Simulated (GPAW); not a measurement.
# Magnetic state of In2Ni3S2 from several starts

Does In2Ni3S2 prefer parallel or opposed moments, or none?

Main program and level: GPAW 26.7.0; PBE; plane waves with GPAW's PAW setups, scalar-relativistic.

### Step 1. Starting point

The structure is trigonal, space group R-3m (No. 166). Conventional cell: a = 5.378 Å, b = 5.378 Å, c = 13.482 Å, α = 90.00°, β = 90.00°, γ = 120.00°. In has 6 Ni at 2.69 Å and 2 S at 3.01 Å nearest. In has 6 Ni at 2.73 Å and 6 S at 3.20 Å nearest. Ni has 2 S at 2.15 Å nearest. Nearest to S lie 3 Ni at 2.15 Å and 4 In at 3.01 to 3.20 Å. Farther neighbours and most contacts between anions are not listed.

The cell comes from a database of computed structures and need not be the stable phase.

### Step 2. Start 1: ferro +++

Parallel moments need no larger cell; this start tests for a ferromagnetic state only.

Contents of order1.py:

```python
import json
import numpy as np
from ase import Atoms
from ase.parallel import paropen, parprint
from gpaw import GPAW

atoms = Atoms(['In', 'In', 'Ni', 'Ni', 'Ni', 'S', 'S'],
    cell=[[2.68884219, 1.55240376, 4.49403451],
         [-2.68884219, 1.55240376, 4.49403451],
         [0.0, -3.10480753, 4.49403451]],
    scaled_positions=[[0.5, 0.5, 0.5],
         [0.0, 0.0, 0.0],
         [0.5, 0.0, 0.0],
         [0.0, 0.5, 0.0],
         [0.0, 0.0, 0.5],
         [0.72308081, 0.72308081, 0.72308081],
         [0.27691919, 0.27691919, 0.27691919]],
    pbc=True,
    magmoms=[0.0, 0.0, 1.0, 1.0, 1.0, 0.0, 0.0])
atoms.calc = GPAW(mode={'name': 'pw', 'ecut': 550},
    xc='PBE',
    kpts={'size': (8, 8, 8), 'gamma': True},
    occupations={'name': 'fermi-dirac', 'width': 0.05},
    convergence={'density': 1e-05, 'energy': 1e-05},
    maxiter=200,
    symmetry={'tolerance': 1e-4},
    txt='order1.txt')
e = atoms.get_potential_energy(force_consistent=True)
res = {'free_energy': e, 'energy_sigma0': atoms.get_potential_energy(), 'fermi_energy': atoms.calc.get_fermi_level()}
res['moments'] = atoms.get_magnetic_moments().tolist()
res['total'] = atoms.get_magnetic_moment()
parprint('site moments (muB):', np.round(res['moments'], 3))
parprint(f"total moment: {res['total']:.3f} muB")
parprint(f'free energy: {e:.6f} eV')
atoms.calc.write('order1.gpw')
with paropen('results.json', 'w') as f:
    json.dump(res, f)
```

The run is started by

```
OMP_NUM_THREADS=1 mpirun -n 4 gpaw python order1.py > order1.log
```

What it wrote:

```text
site moments (muB): [-0. -0. -0. -0. -0. -0. -0.]
total moment: 0.000 muB
free energy: -38.383672 eV

--- order1.txt ---
Input parameters:
  mode=PW(ecut=550),
  convergence={'density': 1e-05, 'energy': 1e-05},
  kpts=MonkhorstPack(size=(8, 8, 8), gamma=True),
  maxiter=200,
  occupations=Occupations(name='fermi-dirac', width=0.05),
  symmetry=Symmetry(tolerance=0.0001),
  xc=XC(name='PBE')

Diagonalizing LCAO Hamiltonian
Converting LCAO to pw mode

           S

           In

           S
         Ni    Ni
          Ni

           In

Atoms  # Å, Bohr magnetons
|   | symbol |         x |         y |        z |    initial magnetic moments |
|---|--------|-----------|-----------|----------|-----------------------------|
| 0 |     In |  0.000000 | -0.000000 | 6.741052 | ( 0.0000,  0.0000,  0.0000) |
| 1 |     In |  0.000000 |  0.000000 | 0.000000 | ( 0.0000,  0.0000,  0.0000) |
| 2 |     Ni |  1.344421 |  0.776202 | 2.247017 | ( 0.0000,  0.0000,  1.0000) |
| 3 |     Ni | -1.344421 |  0.776202 | 2.247017 | ( 0.0000,  0.0000,  1.0000) |
| 4 |     Ni |  0.000000 | -1.552404 | 2.247017 | ( 0.0000,  0.0000,  1.0000) |
| 5 |      S |  0.000000 | -0.000000 | 9.748650 | ( 0.0000,  0.0000,  0.0000) |
| 6 |      S |  0.000000 | -0.000000 | 3.733453 | ( 0.0000,  0.0000,  0.0000) |

Unit cell  # Å
| periodic |         x |         y |        z |  lengths |    angles |
|----------|-----------|-----------|----------|----------|-----------|
|      yes |  2.688842 |  1.552404 | 4.494035 | 5.462250 | 58.978345 |
|      yes | -2.688842 |  1.552404 | 4.494035 | 5.462250 | 58.978345 |
|      yes |  0.000000 | -3.104808 | 4.494035 | 5.462250 | 58.978345 |

Number of symmetries: 12

BZ-sampling:
  Number of BZ points: 512
  Number of IBZ points: 65

  Monkhorst-Pack size: [8, 8, 8]
  Monkhorst-Pack shift: [0.0625, 0.0625, 0.0625]

K-points  # in reciprocal-cell coordinates
|     |                                coordinates |     weight |
|-----|--------------------------------------------|------------|
|   0 | (  0.00000000,   0.00000000,   0.00000000) | 0.00195312 |
|   1 | (  0.12500000,   0.00000000,  -0.12500000) | 0.01171875 |
|   2 | (  0.12500000,   0.00000000,   0.00000000) | 0.01171875 |
|   3 | (  0.12500000,   0.12500000,  -0.12500000) | 0.01171875 |
|   4 | (  0.12500000,   0.12500000,   0.00000000) | 0.01171875 |
|   5 | (  0.12500000,   0.12500000,   0.12500000) | 0.00390625 |
|   6 | (  0.25000000,  -0.12500000,  -0.12500000) | 0.01171875 |
|   7 | (  0.25000000,   0.00000000,  -0.25000000) | 0.01171875 |
|   8 | (  0.25000000,   0.00000000,  -0.12500000) | 0.02343750 |
|   9 | (  0.25000000,   0.00000000,   0.00000000) | 0.01171875 |
| ... |                                            |            |
|  64 | (  0.50000000,   0.50000000,   0.50000000) | 0.00195312 |

Plane wave coefficients: 3315
Cutoff: 550.0 eV

Spin-components: 2 (collinear spins)
Bands:           58
Projectors:      40
Spin-degeneracy: 1
Datatype:        complex128

Parallelization:
  kpt:    4
  domain: 1
  band:   1

Density:
  Valence electrons: 86.0
  Components: 2
  Grid points: [30 30 30]
  Charge: 0.0  # |e|

Potential:
  Grid points: [30 30 30]

species:
  In:
    name:    Indium
    Z:       49.0
    valence: 13
    core:    36
    charge:  0.0  # [|e|]
    compensation charges:
      type: gauss
      rc: 0.36  # [Å]
      lmax: 2
    cutoffs:
      filter: 2.09  # [Å]
      core: 2.48  # [Å]
    projectors
    | kind |    occ | energy [eV] | rcut [Å] |
    |------|--------|-------------|----------|
    |   5s |  2.000 |      -8.203 |    1.185 |
    |   5p |  1.000 |      -2.521 |    1.244 |
    |   4d | 10.000 |     -18.629 |    1.148 |
    |    s |        |      19.008 |    1.185 |
    |    p |        |      24.691 |    1.244 |
    |    d |        |       8.583 |    1.148 |

    Using partial waves for In as LCAO basis

  Ni:
    name:    Nickel
    Z:       28.0
    valence: 16
    core:    12
    charge:  0.0  # [|e|]
    compensation charges:
      type: gauss
      rc: 0.36  # [Å]
      lmax: 2
    cutoffs:
      filter: 2.14  # [Å]
      core: 1.98  # [Å]
    projectors
    | kind |    occ | energy [eV] | rcut [Å] |
    |------|--------|-------------|----------|
    |   4s |  2.000 |      -5.642 |    1.164 |
    |   3p |  6.000 |     -71.394 |    1.207 |
    |   4p |  0.000 |      -1.226 |    1.207 |
    |   3d |  8.000 |      -8.875 |    1.138 |
    |    s |        |      21.570 |    1.164 |
    |    d |        |      18.337 |    1.138 |

    Using partial waves for Ni as LCAO basis

  S:
    name:    Sulfur
    Z:       16.0
    valence: 6
    core:    10
    charge:  0.0  # [|e|]
    compensation charges:
      type: gauss
      rc: 0.24  # [Å]
      lmax: 2
    cutoffs:
      filter: 1.77  # [Å]
      core: 1.66  # [Å]
    projectors
    | kind |    occ | energy [eV] | rcut [Å] |
    |------|--------|-------------|----------|
    |   3s |  2.000 |     -17.254 |    0.974 |
    |   3p |  4.000 |      -7.008 |    0.979 |
    |    s |        |       9.957 |    0.974 |
    |    p |        |      20.203 |    0.979 |
    |    d |        |       0.000 |    0.900 |

    Using partial waves for S as LCAO basis

Reference energy: -465770.074457  # eV

eigensolver:
  PPCG
  Converge bands: occupied
  niter=2

density mixing:
  MSR1-Mixer
  Pratt-step length: 0.05
  Maximum mixing coefficient: 0.75
  Old densities: 10
  SVD Regularization: 0.005
  Good broyden scale: 1.0
  Trust region scale: 1.0
  Backstep threshold: 4.0
  History deletion threshold: 6.0
  Fourier metric: weight=20.0, sigma=0.015

occupation numbers:
  Fermi-Dirac:
    width: 0.0500  # eV

poisson solver:
  ecut: 4400.0  # eV

xc functional:
  name: PBE with 2 nearest neighbor stencil

convergence criteria:
- Maximum integral of absolute [dens]ity change: 1e-05 electrons / valence electron
- Maximum [total energy] change in last 3 cyles: 1e-05 eV / valence electron
- Maximum integral of absolute [eigenst]ate change: 4e-08 eV^2 / valence electron
maximum number of iterations: 200

SCF iterations
|iter     |      energy | eigst |  dens |  magmom |
|---------|-------------|-------|-------|---------|
|iter:   1|       0s |  -41.879755 | +0.57 |       |  +3.0034|
|iter:   2|      13s |  -39.893360 | -0.69 | -1.02 |  +2.8681|
|iter:   3|      27s |  -38.190908 | -0.89 | -1.11 |  +2.2425|
|iter:   4|      40s |  -38.270434 | -1.90 | -1.42 |  +1.7509|
|iter:   5|      54s |  -38.327233 | -1.87 | -1.52 |  +0.8602|
|iter:   6|      68s |  -38.359483 | -2.62 | -2.07 |  +0.3841|
|iter:   7|      81s |  -38.365120 | -3.25 | -2.38 |  +0.2343|
|iter:   8|      95s |  -38.369300 | -3.70 | -2.54 |  +0.0909|
|iter:   9|     108s |  -38.370153 | -4.14 | -2.76 |  +0.0344|
|iter:  10|     122s |  -38.370328 | -4.92 | -3.24 |  +0.0234|
|iter:  11|     135s |  -38.370369c| -5.61 | -3.72 |  +0.0146|
|iter:  12|     149s |  -38.370381c| -5.99 | -3.97 |  +0.0057|
|iter:  13|     162s |  -38.370384c| -6.57 | -4.39 |  +0.0011|
|iter:  14|     176s |  -38.370384c| -7.46c| -4.89 |  +0.0000|
|iter:  15|     182s |  -38.370384c| -7.91c| -5.26c|  +0.0000|

Converged in 15 steps
Energy contributions relative to reference atoms: (reference = -465770.074457)

Energy contributions:
  Kinetic:          65.592252
  Coulomb:         -53.337234
  Zero:              0.632397
  External:          0.000000
  Xc:              -51.244511
  Entropy:          -0.026577
  Spinorbit:         0.000000
  ----------------------------
  Free energy:     -38.383672
  Extrapolated:    -38.370384

dipole moment: (-0.000000, 0.000000, -99.886171)  # |e|*Ang

Total magnetic moment: (0.000000, 0.000000, 0.000002)

Local magnetic moments
|        x |        y |         z |
|----------|----------|-----------|
| 0.000000 | 0.000000 | -0.000006 |  # In   0
| 0.000000 | 0.000000 | -0.000002 |  # In   1
| 0.000000 | 0.000000 | -0.000010 |  # Ni   2
| 0.000000 | 0.000000 | -0.000010 |  # Ni   3
| 0.000000 | 0.000000 | -0.000010 |  # Ni   4
| 0.000000 | 0.000000 | -0.000001 |  # S    5
| 0.000000 | 0.000000 | -0.000001 |  # S    6

Fermi level: 8.269
Eigenvalues  # (at kpt = [0.000, 0.000, 0.000])
| band index |      eig [eV] | occ [0-1] |      eig [eV] | occ [0-1] |
|------------|---------------|-----------|---------------|-----------|
|          0 |       -55.928 |     1.000 |       -55.928 |     1.000 |
|        ... |               |           |               |           |
|         37 |         6.610 |     1.000 |         6.610 |     1.000 |
|         38 |         6.610 |     1.000 |         6.610 |     1.000 |
|         39 |         6.713 |     1.000 |         6.713 |     1.000 |
|         40 |         6.964 |     1.000 |         6.964 |     1.000 |
|         41 |         6.964 |     1.000 |         6.964 |     1.000 |
|         42 |         7.567 |     1.000 |         7.567 |     1.000 |
|         43 |         7.992 |     0.996 |         7.992 |     0.996 |
|         44 |         7.992 |     0.996 |         7.992 |     0.996 |
|         45 |         8.826 |     0.000 |         8.826 |     0.000 |
|         46 |         8.875 |     0.000 |         8.875 |     0.000 |
|         47 |        12.105 |     0.000 |        12.105 |     0.000 |
|         48 |        12.105 |     0.000 |        12.105 |     0.000 |
|         49 |        13.091 |     0.000 |        13.091 |     0.000 |
|         50 |        13.091 |     0.000 |        13.091 |     0.000 |
|         51 |        13.482 |     0.000 |        13.482 |     0.000 |
|         52 |        17.077 |     0.000 |        17.077 |     0.000 |
|        ... |               |           |               |           |
|         57 |        19.649 |     0.000 |        19.649 |     0.000 |

No gap
No difference between direct/indirect transitions
```

Run time: 3.4 min. Hardware: 4 MPI ranks of Arm Neoverse V1, shared host; peak memory 1.4 GiB; 14 min of CPU time.

The spin moment in the augmentation sphere vanishes on all atoms.

Read from the output:

```
final state : non-magnetic
```

After 15 cycles the seed has died away: no moment is left.

(Continued in part 2 of 2.)

[Logs and program files are shortened in this print: banners, set-up blocks, solver, clock and traceback lines can be left out without a mark of their own.]

[Logs are printed without paths, hosts, clocks, repeated set-up lines and the standing remarks that a program may print on its own settings, such as how far it seeks lower states.]

[Hosts, paths, dates, database ids (printed as entryN), source tags and the programs' standing remarks are cut or masked in the printed files.]

[Where a cell is said to come from a database of computed structures, the database is the Materials Project.]
